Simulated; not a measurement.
## V_Ge (0) in a 48-atom cell of ThGeO4 (I4_1/amd)

How does the lattice of ThGeO4 (I4_1/amd) respond to V_Ge at charge 0, and which states lie at the filling edge? The model is a cell of 48 host atoms with 1 Ge taken out.

Main program and level: unnamed code; plane-wave PAW DFT, PBEsol; relaxation and single points of a defect supercell.

### Step 1. Starting point

The cell holds 47 atoms: 8 Th, 7 Ge and 32 O. Cell: a = 9.748 Å, b = 9.748 Å, c = 10.235 Å, α = 58.3°, β = 58.3°, γ = 63.3°. It derives from ThGeO4 (space group I4_1/amd). Nearest the centre at fractional (0.500, 0.500, 0.500): O29 at 1.76 Å, O33 at 1.76 Å, O46 at 1.76 Å, O18 at 1.76 Å, Th2 at 3.27 Å, Th4 at 3.27 Å, O20 at 3.62 Å, O25 at 3.62 Å.

The host's dielectric constants go in as inputs: (3.93, 3.93, 4.27) for the electrons alone, (14.55, 14.55, 13.71) with the ions, from a response run on this crystal (DFPT, PBEsol) at that run's own cell.

The cell's shortest repeat is 9.7 Å.

### Step 2. Geometry, PBEsol

Random displacements of about 0.05 Å break the site symmetry at the start, so that the relaxation can reach a distorted minimum if there is one. Forces are taken at the zone centre alone.

A first try with fixed occupations did not converge (60 cycles in all, 16 s). This run has a Fermi–Dirac width of 0.01 eV.

Contents of q0.relax_smeared/input.yaml:

```yaml
crystal:
  lattice:
    - [0.0, 7.23753662, 6.53044721]
    - [7.23753662, 0.0, 6.53044721]
    - [7.23753662, 7.23753662, 0.0]
  atoms:
    - { symbol: Th, position: [0.0, 0.0, 0.5] }
    - { symbol: Th, position: [0.25, 0.25, 0.75] }
    - { symbol: Th, position: [0.5, 0.5, 0.0] }
    - { symbol: Th, position: [0.75, 0.75, 0.25] }
    - { symbol: Th, position: [0.125, 0.625, 0.375] }
    - { symbol: Th, position: [0.375, 0.875, 0.625] }
    - { symbol: Th, position: [0.625, 0.125, 0.875] }
    - { symbol: Th, position: [0.875, 0.375, 0.125] }
    - { symbol: Ge, position: [0.125, 0.625, 0.875] }
    - { symbol: Ge, position: [0.375, 0.875, 0.125] }
    - { symbol: Ge, position: [0.625, 0.125, 0.375] }
    - { symbol: Ge, position: [0.875, 0.375, 0.625] }
    - { symbol: Ge, position: [0.0, 0.0, 0.0] }
    - { symbol: Ge, position: [0.25, 0.25, 0.25] }
    - { symbol: Ge, position: [0.75, 0.75, 0.75] }
    - { symbol: O, position: [0.00179468, 0.81917169, 0.18082831] }
    - { symbol: O, position: [0.25179468, 0.06917169, 0.43082831] }
    - { symbol: O, position: [0.50179468, 0.31917169, 0.68082831] }
    - { symbol: O, position: [0.75179468, 0.56917169, 0.93082831] }
    - { symbol: O, position: [0.12679468, 0.44417169, 0.87320532] }
    - { symbol: O, position: [0.37679468, 0.69417169, 0.12320532] }
    - { symbol: O, position: [0.62679468, 0.94417169, 0.37320532] }
    - { symbol: O, position: [0.87679468, 0.19417169, 0.62320532] }
    - { symbol: O, position: [0.19417169, 0.87679468, 0.30582831] }
    - { symbol: O, position: [0.44417169, 0.12679468, 0.55582831] }
    - { symbol: O, position: [0.69417169, 0.37679468, 0.80582831] }
    - { symbol: O, position: [0.94417169, 0.62679468, 0.05582831] }
    - { symbol: O, position: [0.06917169, 0.25179468, 0.24820532] }
    - { symbol: O, position: [0.31917169, 0.50179468, 0.49820532] }
    - { symbol: O, position: [0.56917169, 0.75179468, 0.74820532] }
    - { symbol: O, position: [0.81917169, 0.00179468, 0.99820532] }
    - { symbol: O, position: [0.24820532, 0.43082831, 0.25179468] }
    - { symbol: O, position: [0.49820532, 0.68082831, 0.50179468] }
    - { symbol: O, position: [0.74820532, 0.93082831, 0.75179468] }
    - { symbol: O, position: [0.99820532, 0.18082831, 0.00179468] }
    - { symbol: O, position: [0.12320532, 0.80582831, 0.69417169] }
    - { symbol: O, position: [0.37320532, 0.05582831, 0.94417169] }
    - { symbol: O, position: [0.62320532, 0.30582831, 0.19417169] }
    - { symbol: O, position: [0.87320532, 0.55582831, 0.44417169] }
    - { symbol: O, position: [0.05582831, 0.37320532, 0.62679468] }
    - { symbol: O, position: [0.30582831, 0.62320532, 0.87679468] }
    - { symbol: O, position: [0.55582831, 0.87320532, 0.12679468] }
    - { symbol: O, position: [0.80582831, 0.12320532, 0.37679468] }
    - { symbol: O, position: [0.18082831, 0.99820532, 0.81917169] }
    - { symbol: O, position: [0.43082831, 0.24820532, 0.06917169] }
    - { symbol: O, position: [0.68082831, 0.49820532, 0.31917169] }
    - { symbol: O, position: [0.93082831, 0.74820532, 0.56917169] }
  host:
    repeats: [1, 1, 1]
    atoms:
      - { symbol: Th, position: [0.0, 0.0, 0.5] }
      - { symbol: Th, position: [0.25, 0.25, 0.75] }
      # ... 46 more atoms of the perfect host
basis:
  ecutwfc: 420
  xc_grid: 2
hamiltonian:
  xc: pbesol
kpoints:
  mp_grid: { grid: [1, 1, 1] }
scf:
  occupations: { method: fermi_dirac, width: 0.01 }
  max_iter: 60
output:
  forces: true
  charged_corrections:
    epsilon: [3.93, 3.93, 4.27]
    static_epsilon: [14.55, 14.55, 13.71]
    defect_position: [0.5, 0.5, 0.5]
relax:
  f_tol: 0.02
  max_steps: 80
  random_displacement: { amplitude: 0.05, seed: 1970 }
checkpoint:
  write: "../q0.relax_smeared.run"
  compress: false
  write_wavefunctions: true
  write_every: 100000
```

Command:

```sh
dft run input.yaml --threads 4 --pin off --max-ram 7536MiB --backend cpu --events-out ev --progress --plain --runs-dir out
```

Numbers of over 12 decimals in the logs are rounded to 6 here.

Log:

```text
[... repeated set-up lines and file paths are left out, and long positions are rounded to six places ...]
Engine: dft, aarch64-unknown-linux-gnu
Pseudopotentials: kind: paw
Pseudopotential: Th, paw, valence charge 12, recommended cutoff 420 eV (normal), Th.paw
Pseudopotential: Ge, paw, valence charge 14, recommended cutoff 420 eV (normal), Ge.paw
Pseudopotential: O, paw, valence charge 6, recommended cutoff 420 eV (normal), O.paw
Functional definition: PBEsol
  exchange = pbesol_x
  correlation = pbesol_c
Crystal: 47 atoms, lattice volume = 684.155 Å³
Basis set: ecut = 420 eV, 13357 PW (Γ), exchange–correlation on 144×144×144 points (8 copies of the dense FFT grid, shifted against one another)
Bands: 240, of which v1, the nominal top of the filled ones, is band 193 counted from 1 (192 counted from 0)
Symmetry: 1 space group operations
k-points: 1
Non-local potential: Th, projectors of the file, l = 0: 3, l = 1: 2, l = 2: 2, l = 3: 3
Non-local potential: Ge, projectors of the file, l = 0: 2, l = 1: 2, l = 2: 3, l = 3: 1
Non-local potential: O, projectors of the file, l = 0: 2, l = 1: 2, l = 2: 1
PAW form: soft (Blöchl's): semilocal exchange-correlation on the pseudo side does not see the compensation charge
PAW frozen core: Th, regenerated for the run's functional, and the local potential with it (the file was generated under x = pbe(κ = 0.804, μ = 0.219515), c = pbe(β = 0.066725))
PAW frozen core: Ge, regenerated for the run's functional, and the local potential with it (the file was generated under x = pbe(κ = 0.804, μ = 0.219515), c = pbe(β = 0.066725))
PAW frozen core: O, regenerated for the run's functional, and the local potential with it (the file was generated under x = pbe(κ = 0.804, μ = 0.219515), c = pbe(β = 0.066725))
PAW one-centre angular grid: Th, 590 points (default); XC on 64 Gauss nodes
PAW one-centre angular grid: Ge, 590 points (default); XC on 64 Gauss nodes
PAW one-centre angular grid: O, 110 points (default); XC on 64 Gauss nodes
Initial density: superposition of atomic densities (neutral atoms: chi_scale 0, normalization atom), corrected by the library's trained network
Initial wavefunctions: pseudopotential atomic-orbital guess
Functional: x = pbesol(κ = 0.804, μ = 0.123457), c = pbesol(β = 0.046)
SCF iter   1: F=—  HF=-152211.217381 eV  |F-HF|=—  |Δ(HF+E_count)|=         —  Δρ=2.55e-2  dr2=3.87e0  ethr=1.77e-3  ⟨swp⟩=6.0  Hψ=888  notcnv=0  defer=33
preconditioner: auto → Resta (q_TF=auto, 2.480 Å⁻¹)  ε∞=4.1  [insulator: Δε(μ)=0.108 eV  Ē_g=15.561 eV  σ=0.010 eV  W_gap=0.99  n_scr=164 (ndim 8)  ℏωp=27.3 eV  f_vac=0.078  D(μ)=1.83/eV (n_scr^D=0)  ε∞_Penn≈4.1]
SCF iter   2: F=—  HF=-152211.139021 eV  |F-HF|=—  |Δ(HF+E_count)|=   7.84e-2  Δρ=4.36e-2  dr2=1.95e1  ethr=1.00e-3  ⟨swp⟩=2.0  Hψ=419  notcnv=0  defer=36  recentre
SCF iter   3: F=—  HF=-152210.696658 eV  |F-HF|=—  |Δ(HF+E_count)|=   4.42e-1  Δρ=1.78e-2  dr2=1.94e0  ethr=1.00e-3  ⟨swp⟩=2.0  Hψ=409  notcnv=0  defer=36
SCF iter   4: F=—  HF=-152210.581320 eV  |F-HF|=—  |Δ(HF+E_count)|=   1.15e-1  Δρ=1.78e-2  dr2=1.45e0  ethr=5.02e-4  ⟨swp⟩=2.0  Hψ=232  notcnv=0  defer=36
SCF iter   5: F=—  HF=-152210.536933 eV  |F-HF|=—  |Δ(HF+E_count)|=   4.44e-2  Δρ=1.01e-2  dr2=6.05e-1  ethr=3.76e-4  ⟨swp⟩=1.0  Hψ=276  notcnv=0  defer=36
SCF iter   6: F=—  HF=-152210.525384 eV  |F-HF|=—  |Δ(HF+E_count)|=   1.15e-2  Δρ=7.48e-3  dr2=3.86e-1  ethr=1.57e-4  ⟨swp⟩=1.0  Hψ=201  notcnv=0  defer=36
SCF iter   7: F=—  HF=-152210.520556 eV  |F-HF|=—  |Δ(HF+E_count)|=   4.83e-3  Δρ=8.14e-3  dr2=3.42e-1  ethr=9.99e-5  ⟨swp⟩=1.0  Hψ=201  notcnv=0  defer=36
SCF iter   8: F=—  HF=-152210.513886 eV  |F-HF|=—  |Δ(HF+E_count)|=   6.67e-3  Δρ=4.73e-3  dr2=1.44e-1  ethr=8.85e-5  ⟨swp⟩=1.0  Hψ=201  notcnv=0  defer=36
SCF iter   9: F=—  HF=-152210.512751 eV  |F-HF|=—  |Δ(HF+E_count)|=   1.13e-3  Δρ=4.53e-3  dr2=1.18e-1  ethr=3.73e-5  ⟨swp⟩=1.0  Hψ=201  notcnv=0  defer=36
SCF iter  10: F=—  HF=-152210.510047 eV  |F-HF|=—  |Δ(HF+E_count)|=   2.70e-3  Δρ=1.44e-3  dr2=1.49e-2  ethr=3.06e-5  ⟨swp⟩=1.0  Hψ=201  notcnv=0  defer=36
SCF iter  11: F=—  HF=-152210.509557 eV  |F-HF|=—  |Δ(HF+E_count)|=   4.90e-4  Δρ=8.49e-4  dr2=5.64e-3  ethr=3.87e-6  ⟨swp⟩=1.0  Hψ=201  notcnv=0  defer=37
SCF iter  12: F=—  HF=-152210.510469 eV  |F-HF|=—  |Δ(HF+E_count)|=   9.12e-4  Δρ=7.50e-4  dr2=5.12e-3  ethr=1.46e-6  ⟨swp⟩=1.0  Hψ=240  notcnv=0  defer=39
SCF iter  13: F=—  HF=-152210.510382 eV  |F-HF|=—  |Δ(HF+E_count)|=   8.69e-5  Δρ=5.27e-4  dr2=2.37e-3  ethr=1.33e-6  ⟨swp⟩=1.0  Hψ=201  notcnv=0  defer=39
SCF iter  14: F=—  HF=-152210.510304 eV  |F-HF|=—  |Δ(HF+E_count)|=   7.84e-5  Δρ=5.29e-4  dr2=2.31e-3  ethr=6.15e-7  ⟨swp⟩=1.0  Hψ=201  notcnv=0  defer=39
SCF iter  15: F=—  HF=-152210.510254 eV  |F-HF|=—  |Δ(HF+E_count)|=   4.95e-5  Δρ=3.73e-4  dr2=1.18e-3  ethr=5.97e-7  ⟨swp⟩=1.0  Hψ=201  notcnv=0  defer=39
SCF iter  16: F=—  HF=-152210.510216 eV  |F-HF|=—  |Δ(HF+E_count)|=   3.85e-5  Δρ=2.97e-4  dr2=7.66e-4  ethr=3.05e-7  ⟨swp⟩=1.0  Hψ=201  notcnv=0  defer=39
SCF iter  17: F=—  HF=-152210.510215 eV  |F-HF|=—  |Δ(HF+E_count)|=   1.01e-6  Δρ=1.96e-4  dr2=3.55e-4  ethr=1.98e-7  ⟨swp⟩=1.0  Hψ=201  notcnv=0  defer=39
SCF iter  18: F=—  HF=-152210.510212 eV  |F-HF|=—  |Δ(HF+E_count)|=   2.43e-6  Δρ=1.76e-4  dr2=2.97e-4  ethr=9.20e-8  ⟨swp⟩=1.0  Hψ=201  notcnv=0  defer=39
SCF iter  19: F=—  HF=-152210.510209 eV  |F-HF|=—  |Δ(HF+E_count)|=   2.94e-6  Δρ=1.78e-4  dr2=2.75e-4  ethr=7.70e-8  ⟨swp⟩=1.0  Hψ=201  notcnv=0  defer=39
SCF iter  20: F=—  HF=-152210.510206 eV  |F-HF|=—  |Δ(HF+E_count)|=   3.22e-6  Δρ=1.28e-4  dr2=1.71e-4  ethr=7.13e-8  ⟨swp⟩=1.0  Hψ=201  notcnv=0  defer=39
SCF iter  21: F=—  HF=-152210.510206 eV  |F-HF|=—  |Δ(HF+E_count)|=   3.03e-7  Δρ=1.17e-4  dr2=1.31e-4  ethr=4.43e-8  ⟨swp⟩=1.0  Hψ=201  notcnv=0  defer=39
SCF iter  22: F=—  HF=-152210.510206 eV  |F-HF|=—  |Δ(HF+E_count)|=   6.26e-7  Δρ=6.63e-5  dr2=4.23e-5  ethr=3.39e-8  ⟨swp⟩=1.0  Hψ=201  notcnv=0  defer=39
SCF iter  23: F=—  HF=-152210.510205 eV  |F-HF|=—  |Δ(HF+E_count)|=   1.26e-7  Δρ=5.03e-5  dr2=2.48e-5  ethr=1.10e-8  ⟨swp⟩=1.0  Hψ=201  notcnv=0  defer=39
SCF iter  24: F=—  HF=-152210.510205 eV  |F-HF|=—  |Δ(HF+E_count)|=   3.01e-7  Δρ=5.73e-5  dr2=2.39e-5  ethr=6.43e-9  ⟨swp⟩=1.0  Hψ=201  notcnv=0  defer=39
SCF iter  25: F=-152210.510196 eV  HF=-152210.510205 eV  |F-HF|=8.66e-6  |Δ(HF+E_count)|=   1.16e-7  Δρ=2.94e-5  dr2=9.40e-6  ethr=2.59e-9  ⟨swp⟩=2.0  Hψ=497  notcnv=0
SCF 1 converged in 25 iterations: F = -152210.510196 eV  dr2 = 9.40e-6
  greatest PAW one-centre occupation: 0.999 electrons in one spin orbital (limit 2), on the Ge atom at site 13 (counted from 0), in its partial waves of l = 2
relax step   1: F+E_penalty+E_count = -152210.51019640 eV  Δ(F+E_penalty+E_count) = +0.000e0 eV  max|allowed force component| = 2.337e0 eV/Å  Δτ_max = 0.0000 Å  (25 SCF iters, dr2 threshold 1.00e-5 eV, accepted)
[... the SCF cycles and remarks between the steps are left out from here to the last step ...]
relax step   2: F+E_penalty+E_count = -152211.71426403 eV  Δ(F+E_penalty+E_count) = -1.204e0 eV  max|allowed force component| = 2.350e0 eV/Å  Δτ_max = 0.1926 Å  (12 SCF iters, dr2 threshold 1.00e-4 eV, accepted)
relax step   3: F+E_penalty+E_count = -152212.22597750 eV  Δ(F+E_penalty+E_count) = -5.117e-1 eV  max|allowed force component| = 1.282e0 eV/Å  Δτ_max = 0.1752 Å  (11 SCF iters, dr2 threshold 1.00e-4 eV, accepted)
relax step   4: F+E_penalty+E_count = -152212.43046945 eV  Δ(F+E_penalty+E_count) = -2.045e-1 eV  max|allowed force component| = 2.536e-1 eV/Å  Δτ_max = 0.0816 Å  (10 SCF iters, dr2 threshold 1.00e-4 eV, accepted)
relax step   5: F+E_penalty+E_count = -152212.45151954 eV  Δ(F+E_penalty+E_count) = -2.105e-2 eV  max|allowed force component| = 7.560e-2 eV/Å  Δτ_max = 0.0281 Å  (9 SCF iters, dr2 threshold 4.02e-6 eV, accepted)
SCF iter   1: F=—  HF=-152212.452207 eV  |F-HF|=—  |Δ(HF+E_count)|=         —  Δρ=9.40e-4  dr2=6.63e-3  ethr=9.20e-6  ⟨swp⟩=6.0  Hψ=602  notcnv=0  defer=39
SCF iter   2: F=—  HF=-152212.453625 eV  |F-HF|=—  |Δ(HF+E_count)|=   1.42e-3  Δρ=1.79e-3  dr2=2.93e-2  ethr=1.72e-6  ⟨swp⟩=2.0  Hψ=427  notcnv=0  defer=39  recentre
SCF iter   3: F=—  HF=-152212.451733 eV  |F-HF|=—  |Δ(HF+E_count)|=   1.89e-3  Δρ=5.25e-4  dr2=1.68e-3  ethr=1.72e-6  ⟨swp⟩=2.0  Hψ=305  notcnv=0  defer=39
SCF iter   4: F=—  HF=-152212.451663 eV  |F-HF|=—  |Δ(HF+E_count)|=   7.01e-5  Δρ=3.84e-4  dr2=1.22e-3  ethr=4.34e-7  ⟨swp⟩=2.0  Hψ=214  notcnv=0  defer=39
SCF iter   5: F=—  HF=-152212.451599 eV  |F-HF|=—  |Δ(HF+E_count)|=   6.34e-5  Δρ=8.24e-5  dr2=4.90e-5  ethr=3.16e-7  ⟨swp⟩=2.0  Hψ=215  notcnv=0  defer=39
SCF iter   6: F=—  HF=-152212.452623 eV  |F-HF|=—  |Δ(HF+E_count)|=   1.02e-3  Δρ=4.04e-5  dr2=1.35e-5  ethr=1.27e-8  ⟨swp⟩=2.0  Hψ=258  notcnv=0  defer=39
SCF iter   7: F=—  HF=-152212.452623 eV  |F-HF|=—  |Δ(HF+E_count)|=   6.73e-7  Δρ=4.67e-5  dr2=2.07e-5  ethr=3.50e-9  ⟨swp⟩=2.0  Hψ=258  notcnv=0  defer=39
SCF iter   8: F=—  HF=-152212.452622 eV  |F-HF|=—  |Δ(HF+E_count)|=   8.37e-7  Δρ=1.17e-5  dr2=9.78e-7  ethr=3.50e-9  ⟨swp⟩=2.0  Hψ=249  notcnv=0  defer=39
SCF iter   9: F=—  HF=-152212.452622 eV  |F-HF|=—  |Δ(HF+E_count)|=   1.58e-7  Δρ=6.29e-6  dr2=2.09e-7  ethr=2.53e-10  ⟨swp⟩=2.0  Hψ=269  notcnv=0  defer=39
SCF iter  10: F=—  HF=-152212.452623 eV  |F-HF|=—  |Δ(HF+E_count)|=   1.32e-7  Δρ=4.68e-6  dr2=1.67e-7  ethr=2.59e-11  ⟨swp⟩=4.0  Hψ=722  notcnv=0
SCF iter  11: F=—  HF=-152212.452623 eV  |F-HF|=—  |Δ(HF+E_count)|=   2.63e-8  Δρ=5.32e-6  dr2=2.61e-7  ethr=4.32e-11  ⟨swp⟩=2.0  Hψ=296  notcnv=0  defer=39
SCF iter  12: F=-152212.452623 eV  HF=-152212.452623 eV  |F-HF|=1.06e-8  |Δ(HF+E_count)|=   6.72e-9  Δρ=1.67e-6  dr2=2.43e-8  ethr=2.59e-11  ⟨swp⟩=2.0  Hψ=597  notcnv=0
SCF 6 converged in 12 iterations: F = -152212.452623 eV  dr2 = 2.43e-8
relax step   6: F+E_penalty+E_count = -152212.45262264 eV  Δ(F+E_penalty+E_count) = -1.103e-3 eV  max|allowed force component| = 1.332e-2 eV/Å  Δτ_max = 0.0070 Å  (12 SCF iters, accepted)
NSCF: frozen V_eff on 1 k-points
the band table was solved once a step of the walk had ended and its energy, with any forces and stress, was formed, with the checks that follow a solve (1075 applications of the Hamiltonian). They found nothing against the state; [...]
SCF converged after 12 iterations
Free energy (F): -152212.452623 eV
Harris-Foulkes:  -152212.452623 eV  (|F-HF|=1.06e-8)
Internal energy: -152212.452573 eV  (E = F + TS)
E sigma→0 (E₀):  -152212.452598 eV
Entropy (-TS):   -0.000049 eV (-0.001 meV/atom)
Fermi energy:    7.258942 eV
--- Per-component energies (eV) ---
  E_band       = -1603.898503
  E_kinetic    = 8191.413610
  E_local      = -35009.835586  (includes V_loc(G=0)·N_el)
  E_nonlocal   = 5808.914180
  E_hartree    = 14024.468294
  E_xc         = -5944.687620
  E_vxc        = -4867.255576  (∫ρ·V_xc dr)
  E_paw        = -113754.377121  (= ΣΔE_a)
  E_vpaw       = -3776.153418  (= ΣTr[D̂ρ^β])
  E_aug_tail   = 0.078397  (compensation charges beyond the density's cutoff)
  E_ewald      = -25537.080123
  E_core_change = 8.653395  (= ΣΔE_core)
  E_smearing   = -0.000049  (= −TS)
  E_closure    = 0.000000  (closes the sum)
  Σ components = -152212.452623   (vs F -152212.452623, Δ=0.00e0)
--- Forces (eV/Å), atoms counted from 1 ---
  atom   1  Th    -0.00323910     0.00084571     0.00012547
  atom   2  Th    -0.00353028    -0.00209712     0.00789626
  [... 1 atom left out ...]
  atom   4  Th     0.00499779    -0.00063461    -0.01311448
  [... 13 atoms left out ...]
  atom  18  O      0.00172776    -0.00243778     0.00334716
  [... 1 atom left out ...]
  atom  20  O     -0.00165986    -0.00125230    -0.00292759
  [... 4 atoms left out ...]
  atom  25  O      0.00432968     0.00058654    -0.00677751
  [... 3 atoms left out ...]
  atom  29  O      0.00071365    -0.00185561     0.00087078
  [... 3 atoms left out ...]
  atom  33  O      0.00568823     0.00169063     0.00102639
  [... 5 atoms left out ...]
  atom  39  O      0.00096811    -0.00435274     0.00280418
  [... 2 atoms left out ...]
  atom  42  O      0.00024890     0.00167695     0.00155122
  [... 3 atoms left out ...]
  atom  46  O      0.00120681    -0.00041828    -0.00062228
  [... 1 atom left out ...]
  max |Σ_I F_I| component: 8.52e-5 eV/Å
--- Band table (eV) ---
  k-point 0: bands = ["-29.1937", "-29.1886", "-29.0930", "-29.0783", [... 232 left out ...] "13.4002", "13.4006", "13.4045", "13.4420"]
--- Relaxed structure (6 steps of the walk, 6 accepted, 0 SCFs on fresh bases) ---
  F+E_penalty+E_count = -152212.45262264 eV   max|allowed force component| = 1.332e-2 eV/Å
  atoms:
    - { symbol: Th, position: [-0.000422, 0.000401, 0.500751] }
    - { symbol: Th, position: [0.255294, 0.255975, 0.745232] }
    [... 1 atom left out ...]
    - { symbol: Th, position: [0.744059, 0.744646, 0.256443] }
    [... 13 atoms left out ...]
    - { symbol: O, position: [0.494640, 0.302812, 0.698166] }
    [... 1 atom left out ...]
    - { symbol: O, position: [0.123782, 0.444693, 0.876658] }
    [... 4 atoms left out ...]
    - { symbol: O, position: [0.443889, 0.124565, 0.556405] }
    [... 3 atoms left out ...]
    - { symbol: O, position: [0.302366, 0.495140, 0.505928] }
    [... 3 atoms left out ...]
    - { symbol: O, position: [0.504719, 0.697705, 0.495591] }
    [... 5 atoms left out ...]
    - { symbol: O, position: [0.875528, 0.555894, 0.445167] }
    [... 2 atoms left out ...]
    - { symbol: O, position: [0.555344, 0.876166, 0.124942] }
    [... 3 atoms left out ...]
    - { symbol: O, position: [0.696947, 0.505435, 0.303505] }
    [... 1 atom left out ...]
```

Wall time 40 s (4 threads of Arm Neoverse V1, shared host); peak memory 0.96 GiB; 2.5 min of CPU time.

Relaxation path:

```
step  energy less that of the first step (eV)  largest force component (eV/Å)
   1                                   0.0000                          2.3366
   2                                  -1.2041                          2.3502
   3                                  -1.7158                          1.2822
   4                                  -1.9203                          0.2536
   5                                  -1.9413                          0.0756
   6                                  -1.9424                          0.0133
```

The atoms that moved most (Å, from the sites as typed, ahead of the random displacement, the mean shift of all atoms taken out):

```
atom      dx      dy      dz  length
 O18  -0.001   0.071  -0.153   0.169
 O33   0.069  -0.001   0.153   0.168
 O46  -0.069   0.000   0.153   0.168
 O29   0.000  -0.069  -0.153   0.168
 Th5   0.000   0.112  -0.027   0.115
 Th8   0.112  -0.001   0.026   0.115
 Th6  -0.111  -0.001   0.027   0.114
 Th7   0.000  -0.111  -0.027   0.114
```

The largest force component ends at 0.0133 eV/Å, within the tolerance of 0.02 eV/Å. The energy fell by 1.94 eV, counted from the randomly displaced start.

The atoms nearest to the centre after the run:

| atom | distance (Å) |
| --- | --- |
| O46 | 1.913 |
| O29 | 1.917 |
| O18 | 1.923 |
| O33 | 1.925 |
| Th4 | 3.191 |
| Th2 | 3.192 |
| O25 | 3.643 |
| O42 | 3.646 |
| O39 | 3.650 |
| O20 | 3.654 |

(Part 1 of 2 ends here.)

[Logs are printed without paths, hosts, clocks, repeated set-up lines and the standing remarks that a program may print on its own settings, such as how far it seeks lower states.]

[Hosts, paths, dates, database ids (printed as entryN), source tags and the programs' standing remarks are cut or masked in the printed files.]

[A defect's name tells the site on which it was built; relaxed atoms can leave that site.]

[For some hosts the program warned that the k-mesh of the response run may be too coarse for force constants and the static dielectric constant; such warnings are not shown here.]
